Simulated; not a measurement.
# GaN (P6_3mc):Mg_i (void), thermodynamic levels from a 72-atom cell

Aim: at which Fermi levels does Mg_i (void) in GaN (P6_3mc) change its charge? The model is a cell of 72 host atoms with 1 Mg put in.

Program: an electronic-structure code. Level of theory: place-levels on r2SCAN runs: charge-transition levels and formation energies with image-charge correction and potential alignment at the atomic sites; PAW set soft_1. Results are calculated unless marked as measured.

Experimental background.

“Studying electronic properties in GaN without electrical contacts using γ-γ vs e−-γ Perturbed Angular Correlations” (2019, pmc:6823545) quotes from earlier work for GaN, wurtzite (bulk crystal): band gap (direct gap at Gamma, earlier experiment) 3.503 ± 0.005 eV [Cited literature value; temperature and sample not stated].

**1. The structure**

The cell holds 73 atoms: 36 Ga, 36 N and 1 Mg. Cell: a = 9.550 Å, b = 9.550 Å, c = 10.368 Å, α = 90.0°, β = 90.0°, γ = 120.0°. It derives from GaN (space group P6_3mc). Nearest the centre at fractional (0.667, 0.667, 0.094): Mg73 at 0.00 Å, N68 at 2.08 Å, Ga70 at 2.08 Å, N60 at 2.08 Å, Ga62 at 2.08 Å, N36 at 2.08 Å, Ga38 at 2.08 Å, N71 at 2.45 Å.

Coordinates:

```xyz
73
Lattice="9.5498 0.0000 0.0000 -4.7749 8.2704 0.0000 0.0000 0.0000 10.3677" Properties=species:S:1:pos:R:3 pbc="T T T"
Ga    1.5916    0.9189    2.5873
Ga    0.0000    1.8379    5.1792
N     1.5916    0.9189    4.5405
N     0.0000    1.8379    1.9486
Ga    1.5916    0.9189    7.7711
Ga    0.0000    1.8379   10.3630
N     1.5916    0.9189    9.7243
N     0.0000    1.8379    7.1324
Ga    0.0000    3.6757    2.5873
Ga   -1.5916    4.5947    5.1792
N     0.0000    3.6757    4.5405
N    -1.5916    4.5947    1.9486
Ga    0.0000    3.6757    7.7711
Ga   -1.5916    4.5947   10.3630
N     0.0000    3.6757    9.7243
N    -1.5916    4.5947    7.1324
Ga   -1.5916    6.4325    2.5873
Ga   -3.1833    7.3515    5.1792
N    -1.5916    6.4325    4.5405
N    -3.1833    7.3515    1.9486
Ga   -1.5916    6.4325    7.7711
Ga   -3.1833    7.3515   10.3630
N    -1.5916    6.4325    9.7243
N    -3.1833    7.3515    7.1324
Ga    4.7749    0.9189    2.5873
Ga    3.1833    1.8379    5.1792
N     4.7749    0.9189    4.5405
N     3.1833    1.8379    1.9486
Ga    4.7749    0.9189    7.7711
Ga    3.1833    1.8379   10.3630
N     4.7749    0.9189    9.7243
N     3.1833    1.8379    7.1324
Ga    3.1833    3.6757    2.5873
Ga    1.5916    4.5947    5.1792
N     3.1833    3.6757    4.5405
N     1.5916    4.5947    1.9486
Ga    3.1833    3.6757    7.7711
Ga    1.5916    4.5947   10.3630
N     3.1833    3.6757    9.7243
N     1.5916    4.5947    7.1324
Ga    1.5916    6.4325    2.5873
Ga    0.0000    7.3515    5.1792
N     1.5916    6.4325    4.5405
N     0.0000    7.3515    1.9486
Ga    1.5916    6.4325    7.7711
Ga    0.0000    7.3515   10.3630
N     1.5916    6.4325    9.7243
N     0.0000    7.3515    7.1324
Ga    7.9582    0.9189    2.5873
Ga    6.3665    1.8379    5.1792
N     7.9582    0.9189    4.5405
N     6.3665    1.8379    1.9486
Ga    7.9582    0.9189    7.7711
Ga    6.3665    1.8379   10.3630
N     7.9582    0.9189    9.7243
N     6.3665    1.8379    7.1324
Ga    6.3665    3.6757    2.5873
Ga    4.7749    4.5947    5.1792
N     6.3665    3.6757    4.5405
N     4.7749    4.5947    1.9486
Ga    6.3665    3.6757    7.7711
Ga    4.7749    4.5947   10.3630
N     6.3665    3.6757    9.7243
N     4.7749    4.5947    7.1324
Ga    4.7749    6.4325    2.5873
Ga    3.1833    7.3515    5.1792
N     4.7749    6.4325    4.5405
N     3.1833    7.3515    1.9486
Ga    4.7749    6.4325    7.7711
Ga    3.1833    7.3515   10.3630
N     4.7749    6.4325    9.7243
N     3.1833    7.3515    7.1324
Mg    3.1833    5.5136    0.9720
```

The host's dielectric constants go in as inputs: (5.83, 5.83, 6.02) for the electrons alone, (10.10, 10.10, 11.19) with the ions, computed on the host (DFPT, PBEsol, on the r2SCAN cell), and a cell off the functional's own equilibrium shifts the ionic part.

The cell's shortest repeat is 9.5 Å.

**2. Charge states**

A transition level is the Fermi level at which two charge states cost the same, so each charge needs its own total energy, at its own relaxed structure.

Each atom starts 0.05 Å or so off its site in a random direction: a symmetric start keeps its symmetry, and would miss off-centre moves and Jahn–Teller distortions. Forces are taken at one point at (¼, ¼, ¼). The cell holds 1 electron fewer than the neutral one, with a uniform background that keeps it neutral on the whole. The electron count is odd, so at least one spin is unpaired; this run locks the moment at 1 μB.

The sampling was tested on the host first: at the k-points planned (1x1x1 shifted 0.25 0.25 0.25) its energy lies -0.023 eV an atom from the dense-mesh value, a large miss, so this sampling is coarse for the host.

One state's input; the others differ in charge, spin, start and seed, and in occupations where the table says so.

qp1_M1.relax/input.yaml reads:

```yaml
crystal:
  lattice:
    - [9.54981763, 0.0, 0.0]
    - [-4.77490882, 8.27038467, 0.0]
    - [0.0, 0.0, 10.36766323]
  atoms:
    - { symbol: Ga, position: [0.22222222, 0.11111111, 0.24955312] }
    - { symbol: Ga, position: [0.11111111, 0.22222222, 0.49955312] }
    - { symbol: "N", position: [0.22222222, 0.11111111, 0.43794688] }
    - { symbol: "N", position: [0.11111111, 0.22222222, 0.18794688] }
    - { symbol: Ga, position: [0.22222222, 0.11111111, 0.74955312] }
    - { symbol: Ga, position: [0.11111111, 0.22222222, 0.99955312] }
    - { symbol: "N", position: [0.22222222, 0.11111111, 0.93794688] }
    - { symbol: "N", position: [0.11111111, 0.22222222, 0.68794688] }
    - { symbol: Ga, position: [0.22222222, 0.44444444, 0.24955312] }
    - { symbol: Ga, position: [0.11111111, 0.55555556, 0.49955312] }
    - { symbol: "N", position: [0.22222222, 0.44444444, 0.43794688] }
    - { symbol: "N", position: [0.11111111, 0.55555556, 0.18794688] }
    - { symbol: Ga, position: [0.22222222, 0.44444444, 0.74955312] }
    - { symbol: Ga, position: [0.11111111, 0.55555556, 0.99955312] }
    - { symbol: "N", position: [0.22222222, 0.44444444, 0.93794688] }
    - { symbol: "N", position: [0.11111111, 0.55555556, 0.68794688] }
    - { symbol: Ga, position: [0.22222222, 0.77777778, 0.24955312] }
    - { symbol: Ga, position: [0.11111111, 0.88888889, 0.49955312] }
    - { symbol: "N", position: [0.22222222, 0.77777778, 0.43794688] }
    - { symbol: "N", position: [0.11111111, 0.88888889, 0.18794688] }
    - { symbol: Ga, position: [0.22222222, 0.77777778, 0.74955312] }
    - { symbol: Ga, position: [0.11111111, 0.88888889, 0.99955312] }
    - { symbol: "N", position: [0.22222222, 0.77777778, 0.93794688] }
    - { symbol: "N", position: [0.11111111, 0.88888889, 0.68794688] }
    - { symbol: Ga, position: [0.55555556, 0.11111111, 0.24955312] }
    - { symbol: Ga, position: [0.44444444, 0.22222222, 0.49955312] }
    - { symbol: "N", position: [0.55555556, 0.11111111, 0.43794688] }
    - { symbol: "N", position: [0.44444444, 0.22222222, 0.18794688] }
    - { symbol: Ga, position: [0.55555556, 0.11111111, 0.74955312] }
    - { symbol: Ga, position: [0.44444444, 0.22222222, 0.99955312] }
    - { symbol: "N", position: [0.55555556, 0.11111111, 0.93794688] }
    - { symbol: "N", position: [0.44444444, 0.22222222, 0.68794688] }
    - { symbol: Ga, position: [0.55555556, 0.44444444, 0.24955312] }
    - { symbol: Ga, position: [0.44444444, 0.55555556, 0.49955312] }
    - { symbol: "N", position: [0.55555556, 0.44444444, 0.43794688] }
    - { symbol: "N", position: [0.44444444, 0.55555556, 0.18794688] }
    - { symbol: Ga, position: [0.55555556, 0.44444444, 0.74955312] }
    - { symbol: Ga, position: [0.44444444, 0.55555556, 0.99955312] }
    - { symbol: "N", position: [0.55555556, 0.44444444, 0.93794688] }
    - { symbol: "N", position: [0.44444444, 0.55555556, 0.68794688] }
    - { symbol: Ga, position: [0.55555556, 0.77777778, 0.24955312] }
    - { symbol: Ga, position: [0.44444444, 0.88888889, 0.49955312] }
    - { symbol: "N", position: [0.55555556, 0.77777778, 0.43794688] }
    - { symbol: "N", position: [0.44444444, 0.88888889, 0.18794688] }
    - { symbol: Ga, position: [0.55555556, 0.77777778, 0.74955312] }
    - { symbol: Ga, position: [0.44444444, 0.88888889, 0.99955312] }
    - { symbol: "N", position: [0.55555556, 0.77777778, 0.93794688] }
    - { symbol: "N", position: [0.44444444, 0.88888889, 0.68794688] }
    - { symbol: Ga, position: [0.88888889, 0.11111111, 0.24955312] }
    - { symbol: Ga, position: [0.77777778, 0.22222222, 0.49955312] }
    - { symbol: "N", position: [0.88888889, 0.11111111, 0.43794688] }
    - { symbol: "N", position: [0.77777778, 0.22222222, 0.18794688] }
    - { symbol: Ga, position: [0.88888889, 0.11111111, 0.74955312] }
    - { symbol: Ga, position: [0.77777778, 0.22222222, 0.99955312] }
    - { symbol: "N", position: [0.88888889, 0.11111111, 0.93794688] }
    - { symbol: "N", position: [0.77777778, 0.22222222, 0.68794688] }
    - { symbol: Ga, position: [0.88888889, 0.44444444, 0.24955312] }
    - { symbol: Ga, position: [0.77777778, 0.55555556, 0.49955312] }
    - { symbol: "N", position: [0.88888889, 0.44444444, 0.43794688] }
    - { symbol: "N", position: [0.77777778, 0.55555556, 0.18794688] }
    - { symbol: Ga, position: [0.88888889, 0.44444444, 0.74955312] }
    - { symbol: Ga, position: [0.77777778, 0.55555556, 0.99955312] }
    - { symbol: "N", position: [0.88888889, 0.44444444, 0.93794688] }
    - { symbol: "N", position: [0.77777778, 0.55555556, 0.68794688] }
    - { symbol: Ga, position: [0.88888889, 0.77777778, 0.24955312] }
    - { symbol: Ga, position: [0.77777778, 0.88888889, 0.49955312] }
    - { symbol: "N", position: [0.88888889, 0.77777778, 0.43794688] }
    - { symbol: "N", position: [0.77777778, 0.88888889, 0.18794688] }
    - { symbol: Ga, position: [0.88888889, 0.77777778, 0.74955312] }
    - { symbol: Ga, position: [0.77777778, 0.88888889, 0.99955312] }
    - { symbol: "N", position: [0.88888889, 0.77777778, 0.93794688] }
    - { symbol: "N", position: [0.77777778, 0.88888889, 0.68794688] }
    - { symbol: Mg, position: [0.666667, 0.666667, 0.09375] }
  host:
    repeats: [3, 3, 2]
    atoms:
      - { symbol: Ga, position: [0.66666667, 0.33333333, 0.49910624] }
      - { symbol: Ga, position: [0.33333333, 0.66666667, 0.99910624] }
      - { symbol: "N", position: [0.66666667, 0.33333333, 0.87589376] }
      - { symbol: "N", position: [0.33333333, 0.66666667, 0.37589376] }
total_charge: 1
basis:
  ecutwfc: 500
  xc_grid: 2
hamiltonian:
  xc: r2scan
  pseudopotentials: { kind: paw, paw: { folder: soft_1 } }
kpoints:
  mp_grid: { grid: [1, 1, 1], shift: [0.25, 0.25, 0.25] }
magnetization:
  spin_polarized: true
  initial_magnetization: 1
  spin_locking: { lock_magnetization: hard }
scf:
  occupations: { method: fixed }
  max_iter: 80
output:
  forces: true
  charged_corrections:
    epsilon: [5.83, 5.83, 6.02]
    static_epsilon: [10.1, 10.1, 11.19]
    defect_position: [0.666667, 0.666667, 0.09375]
relax:
  f_tol: 0.02
  max_steps: 80
  random_displacement: { amplitude: 0.05, seed: 1711 }
checkpoint:
  write: "../qp1_M1.relax.run"
  compress: false
  write_wavefunctions: true
  write_every: 100000
```

On the command line:

```bash
$ dft run input.yaml --threads 4 --pin off --max-ram 15073MiB --backend cpu --events-out ev --progress --plain --runs-dir out
```

The relaxed structure is kept and the sampling changed to a 2×2×2 shifted mesh.

The run of this state that the levels use, under r2SCAN:

qp1_M1.point/input.yaml reads:

```yaml
crystal:
  checkpoint: "../qp1_M1.relax.run"
  host: checkpoint
total_charge: 1
basis:
  ecutwfc: 500
  xc_grid: 2
hamiltonian:
  xc: r2scan
  pseudopotentials: { kind: paw, paw: { folder: soft_1 } }
kpoints:
  mp_grid: { grid: [2, 2, 2], shift: [0.5, 0.5, 0.5] }
magnetization:
  spin_polarized: true
  initial_magnetization: 1
  spin_locking: { lock_magnetization: hard }
scf:
  occupations: { method: fermi_dirac, width: 0.01 }
  max_iter: 80
output:
  forces: true
  eigenvalues: true
  charged_corrections:
    epsilon: [5.83, 5.83, 6.02]
    static_epsilon: [10.1, 10.1, 11.19]
    defect_position: [0.666667, 0.666667, 0.09375]
  eigenstates: { localisation: true }
  populations: true
  efg: {}
checkpoint:
  read: "../qp1_M1.relax.run"
  write: "../qp1_M1.point.run"
  compress: false
  write_wavefunctions: false
  write_every: 100000
```

Relaxations under r2SCAN at one point at (¼, ¼, ¼); times on 4 threads of Arm Neoverse V1, shared host:

| charge | moment (μB) | occupations | outcome | steps | largest displacement against the far atoms (Å) | time |
| --- | --- | --- | --- | --- | --- | --- |
| 0 | 0 | fixed | converged | 7 | 0.25 | 4.1 min |
| +1 | 1 | fixed | converged | 6 | 0.25 | 8 min |
| +2 | 0 | fixed | converged | 7 | 0.24 | 4 min |
| 0 | 2 | fixed | converged | 19 | 0.45 | 24 min |

Single points under r2SCAN at a 2×2×2 shifted mesh; times on 4 threads of Arm Neoverse V1, shared host:

| charge | moment (μB) | occupations | outcome | time |
| --- | --- | --- | --- | --- |
| 0 | 0 | fermi-dirac | converged | 3.4 min |
| +1 | 1 | fermi-dirac | converged | 7 min |
| +2 | 0 | fermi-dirac | converged | 2.9 min |
| 0 | 2 | fermi-dirac | converged | 8.9 min |

Distances (Å) from Mg73 to the nearest atoms after relaxation with r2SCAN:

| charge | moment (μB) | 1. | 2. | 3. | 4. | 5. | 6. |
| --- | --- | --- | --- | --- | --- | --- | --- |
| 0 | 0 | N 2.03 | N 2.03 | N 2.03 | Ga 2.35 | Ga 2.35 | Ga 2.35 |
| 0 | 2 | N 2.03 | N 2.07 | N 2.10 | N 2.24 | Ga 2.33 | Ga 2.35 |
| +1 | 1 | N 2.03 | N 2.03 | N 2.03 | Ga 2.34 | Ga 2.35 | Ga 2.35 |
| +2 | 0 | N 2.03 | N 2.03 | N 2.03 | Ga 2.34 | Ga 2.34 | Ga 2.34 |

(Continued in part 2 of 2.)

[Logs are printed without paths, hosts, clocks, repeated set-up lines and the standing remarks that a program may print on its own settings, such as how far it seeks lower states.]

[Hosts, paths, dates, database ids (printed as entryN), source tags and the programs' standing remarks are cut or masked in the printed files.]

[Where a table of states has a column of steps, it counts the stored structures, which are thinned; the runs took as many ionic steps or more.]

[A defect's name tells the site on which it was built; relaxed atoms can leave that site.]

[For some hosts the program warned that the k-mesh of the response run may be too coarse for force constants and the static dielectric constant; such warnings are not shown here.]
